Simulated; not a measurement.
# TaN (Fm-3m): free strain along [010] against strain, fitted and tested on a withheld row

System: TaN (Fm-3m), 1 N and 1 Ta in the cell. From the study “TaN (Fm-3m) under uniaxial strain along [001]”.

Method: DFT LDA, scalar-relativistic, plane waves, PAW; PAW set soft_1. Settings shared by all rows: cutoff 420 eV, 16×16×16 k-mesh. Spin-orbit coupling is left out, which can matter for the heavy elements here. The PAW files were made for PBE; the program adapts parts of them to the functional of the run, but their partial waves stay those of PBE, an approximation that was not tested in this session. Only the zone centre was solved, so an instability at another wavevector cannot show here.

Stress is positive in compression; energies are extrapolated to zero smearing, and E0 is that at rest; the edges not held and the atoms are relaxed in each cell; all runs use 16×16×16 k points and Methfessel-Paxton smearing of 0.2 eV.

Results; the value marked ? is withheld:

```tsv
strain (%)	free strain along [010] (%)
-4	0.655
-3	0.503
-2	0.356
-1	0.185
0	0.000
1	-0.170
2	-0.327
3	?
4	-0.674
```

**Question.** Choose a law, fit it, and give the withheld free strain along [010] (strain = 3 %).

**Law.** A free edge answers a strain in proportion at first, so a cubic holds the ratio and its change. In symbols, y = c0 + c1 x + c2 x² + c3 x³, both in %, with free strain along [010] in %.

**Fit.** Least squares on 8 rows gives c0 = 0.0098455, c1 = -0.17321, c2 = -0.0011384 and c3 = 4.5694e-4.

```tsv
strain (%)	computed	fit	computed − fit
-4	0.655	0.6552	-0.0002
-3	0.503	0.5069	-0.0039
-2	0.356	0.3481	0.0079
-1	0.185	0.1815	0.0035
0	0.000	0.0098	-0.0098
1	-0.170	-0.1640	-0.0060
2	-0.327	-0.3375	0.0105
4	-0.674	-0.6720	-0.0020
```

At zero strain the ratio is −c1 = 0.173, the Poisson ratio for this pair of directions.

**Prediction.** At strain = 3 % the law predicts -0.5077 %. The computed value is -0.493 %, 0.0147 above the prediction (2.9 % of it). The row lies between fitted rows, so this is an interpolation. The miss is 2.3 times the rms residual of the fit, 0.0065.

Wall times in the study that this comes from, which may hold more runs than are used here (LDA, TaN, 2 atoms, k-mesh 16×16×16, cutoff 420 eV), all on 4 threads of Arm Neoverse V1, shared host:

| run | runs | wall time |
| --- | --- | --- |
| cell relaxation | 10 | 3.3 to 10 s each |
| DFPT phonons | 9 | 8.4 to 21 s each |

[Logs are printed without paths, hosts, clocks, repeated set-up lines and the standing remarks that a program may print on its own settings, such as how far it seeks lower states.]

[Hosts, paths, dates, database ids (printed as entryN), source tags and the programs' standing remarks are cut or masked in the printed files.]
